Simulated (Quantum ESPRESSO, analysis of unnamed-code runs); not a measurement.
# V_O (+2/+1) in MgO (Fm-3m): what the relaxation energy of charge +1 depends on (Quantum ESPRESSO)

How far must the settings be pushed before the relaxation energy of charge +1 of V_O (+2/+1) in MgO (Fm-3m) settles, and what does each step cost?

Plane-wave DFT in Quantum ESPRESSO 7.5 at the zone centre of each supercell, on GBRV ultrasoft potentials unless a row says otherwise, each set-up with its own host cell. Two charge states are relaxed and solved on the line between their minima. Times come from shared hosts of several kinds and count the points of the line alone, without the relaxations, which can cost more. These are calculated values, not measurements.

The structures are local minima reached from one kind of start; other sites or distortions can lie lower, and none is compared here.

### Step 1. Size of the cell

Images of the defect overlap, and the zone centre samples the host's bands coarsely; both fade as cells grow, though unevenly, since the sampling depends on the cell's shape. All at PBEsol, 45 Ry.

```
host atoms (repeat)  ΔQ (amu½ Å)  relaxation, +2 (eV)  relaxation, +1 (eV)     wall time × threads  note
         32 (7.3 Å)         0.86                0.347                0.321   2.4 min × 4, 8 points      
         54 (8.9 Å)         1.11                0.517                0.494  7.4 min × 4, 10 points
```

Between 32 and 54 atoms the relaxation energy of charge +1 moves by 0.173 eV; two cells can't show whether it has settled.

### Step 2. Plane-wave cutoff

Host cell and all else are run anew at each cutoff; differences of energies settle sooner than total energies. 54 host atoms, PBEsol.

```
cutoff (Ry), host volume an atom (Å³)  ΔQ (amu½ Å)  relaxation, +2 (eV)  relaxation, +1 (eV)     wall time × threads  note
                            25 (7.77)         1.05                0.570                0.578  3.8 min × 4, 10 points      
                            31 (8.87)         1.09                0.536                0.528  3.6 min × 4, 10 points      
                            38 (9.35)         1.11                0.518                0.495   5.3 min × 4, 8 points      
                            45 (9.36)         1.11                0.517                0.494  7.4 min × 4, 10 points      
                            58 (9.36)         1.11                0.517                0.494   12 min × 4, 10 points
```

Against the cutoff it is within about 0.02 eV of the last value from 38 Ry on. The lowest cutoff compared, 25 Ry, is off by 0.084 eV. Its host cell is 17 % smaller than at the highest, so the spread mixes the basis error with a changed crystal.

### Step 3. Functional

Each functional has its own host cell and relaxed structures. 54 host atoms.

| functional | ΔQ (amu½ Å) | relaxation, +2 (eV) | relaxation, +1 (eV) | wall time × threads | note |
| --- | --- | --- | --- | --- | --- |
| PBEsol | 1.11 | 0.517 | 0.494 | 7.4 min × 4, 10 points |  |
| PBE | 1.14 | 0.526 | 0.501 | 7.9 min × 4, 10 points |  |
| LDA | 1.10 | 0.541 | 0.516 | 5.4 min × 4, 8 points |  |

The functionals span 0.022 eV, from PBEsol (0.494) to LDA (0.516).

### Step 4. Results

| Property | Result |
| --- | --- |
| spread over the cutoffs | 0.084 eV |
| spread over these functionals | 0.022 eV |

**Reading.** Among the rows shown, the relaxation energy of charge +1 spans, largest first: the cell (size and shape) (0.173 eV), the cutoff (0.084 eV) and the local or semilocal functional (0.022 eV). Each range rests on a few rows, one of which can set it, so near ranges are not ranked by this. Relaxation energies come from uncorrected cell energies, and each relaxation had one start from small random displacements, which can miss a deeper distorted minimum. Where a charge stands at the other's structure its level can lie close to the next one and leak into it, which shifts the energy of that end.

Measured cost of this study's runs, whether or not they are used above (Quantum ESPRESSO's pw.x), on shared hosts:

| run | level | formula | atoms | charge | k-mesh | cutoff | hardware | runs | wall time |
| --- | --- | --- | --- | --- | --- | --- | --- | --- | --- |
| cell relaxation | PBEsol | MgO | 2 | 0 | 8×8×8 | 421.8 eV | 4 MPI ranks of Intel Xeon 6975P-C (Granite Rapids) | 1 | 4.3 s |
| relaxation of atoms | PBEsol | Mg27O26 | 53 | +2 | – | 421.8 eV | 4 MPI ranks of Intel Xeon 6975P-C (Granite Rapids) | 1 | 1.8 min |
| relaxation of atoms | PBEsol, spin-polarised | Mg27O26 | 53 | +1 | – | 421.8 eV | 4 MPI ranks of Intel Xeon 6975P-C (Granite Rapids) | 1 | 3.1 min |
| SCF | PBEsol | Mg27O26 | 53 | +2 | – | 421.8 eV | 4 MPI ranks of Intel Xeon 6975P-C (Granite Rapids) | 5 | 12 to 18 s each |
| SCF | PBEsol, spin-polarised | Mg27O26 | 53 | +1 | – | 421.8 eV | 4 MPI ranks of Intel Xeon 6975P-C (Granite Rapids) | 5 | 24 to 32 s each |
| cell relaxation | PBEsol | MgO | 2 | 0 | 8×8×8 | 340.1 eV to 789.1 eV | 4 MPI ranks of Arm Neoverse V1 | 3 | 4.1 to 9 s each |
| relaxation of atoms | PBEsol | Mg27O26; Mg16O15 | 31 to 53 | +2 | – | 340.1 eV to 789.1 eV | 4 MPI ranks of Arm Neoverse V1 | 3 | 91 s to 6.9 min each |
| relaxation of atoms | PBEsol, spin-polarised | Mg27O26; Mg16O15 | 31 to 53 | +1 | – | 340.1 eV to 789.1 eV | 4 MPI ranks of Arm Neoverse V1 | 3 | 2.6 to 11 min each |
| SCF | PBEsol | Mg27O26; Mg16O15 | 31 to 53 | +2 | – | 340.1 eV to 789.1 eV | 4 MPI ranks of Arm Neoverse V1 | 14 | 11 to 63 s each |
| SCF | PBEsol, spin-polarised | Mg27O26; Mg16O15 | 31 to 53 | +1 | – | 340.1 eV to 789.1 eV | 4 MPI ranks of Arm Neoverse V1 | 14 | 20 s to 1.8 min each |
| cell relaxation | PBEsol | MgO | 2 | 0 | 8×8×8 | 517 eV to 612.3 eV | 4 MPI ranks of Arm Neoverse V2 | 2 | 4.7 to 5.1 s each |
| relaxation of atoms | PBEsol | Mg27O26 | 53 | +2 | – | 517 eV to 612.3 eV | 4 MPI ranks of Arm Neoverse V2 | 2 | 3.7 to 4.4 min each |
| relaxation of atoms | PBEsol, spin-polarised | Mg27O26 | 53 | +1 | – | 517 eV to 612.3 eV | 4 MPI ranks of Arm Neoverse V2 | 2 | 6.3 to 7.4 min each |
| SCF | PBEsol | Mg27O26 | 53 | +2 | – | 517 eV to 612.3 eV | 4 MPI ranks of Arm Neoverse V2 | 9 | 23 to 41 s each |
| SCF | PBEsol, spin-polarised | Mg27O26 | 53 | +1 | – | 517 eV to 612.3 eV | 4 MPI ranks of Arm Neoverse V2 | 9 | 44 to 64 s each |
| cell relaxation | LDA | MgO | 2 | 0 | 8×8×8 | 612.3 eV | 4 MPI ranks of Arm Neoverse V1 | 1 | 5.5 s |
| relaxation of atoms | LDA | Mg27O26 | 53 | +2 | – | 612.3 eV | 4 MPI ranks of Arm Neoverse V1 | 1 | 3.7 min |
| relaxation of atoms | LDA, spin-polarised | Mg27O26 | 53 | +1 | – | 612.3 eV | 4 MPI ranks of Arm Neoverse V1 | 1 | 6.3 min |
| SCF | LDA | Mg27O26 | 53 | +2 | – | 612.3 eV | 4 MPI ranks of Arm Neoverse V1 | 4 | 23 to 34 s each |
| SCF | LDA, spin-polarised | Mg27O26 | 53 | +1 | – | 612.3 eV | 4 MPI ranks of Arm Neoverse V1 | 4 | 45 to 61 s each |
| cell relaxation | PBE | MgO | 2 | 0 | 8×8×8 | 612.3 eV | 4 MPI ranks of Arm Neoverse V1 | 1 | 6.9 s |
| relaxation of atoms | PBE | Mg27O26 | 53 | +2 | – | 612.3 eV | 4 MPI ranks of Arm Neoverse V1 | 1 | 4.9 min |
| relaxation of atoms | PBE, spin-polarised | Mg27O26 | 53 | +1 | – | 612.3 eV | 4 MPI ranks of Arm Neoverse V1 | 1 | 7.7 min |
| SCF | PBE | Mg27O26 | 53 | +2 | – | 612.3 eV | 4 MPI ranks of Arm Neoverse V1 | 5 | 27 to 43 s each |
| SCF | PBE, spin-polarised | Mg27O26 | 53 | +1 | – | 612.3 eV | 4 MPI ranks of Arm Neoverse V1 | 5 | 55 to 71 s each |

[Logs are printed without paths, hosts, clocks, repeated set-up lines and the standing remarks that a program may print on its own settings, such as how far it seeks lower states.]

[Hosts, paths, dates, database ids (printed as entryN), source tags and the programs' standing remarks are cut or masked in the printed files.]
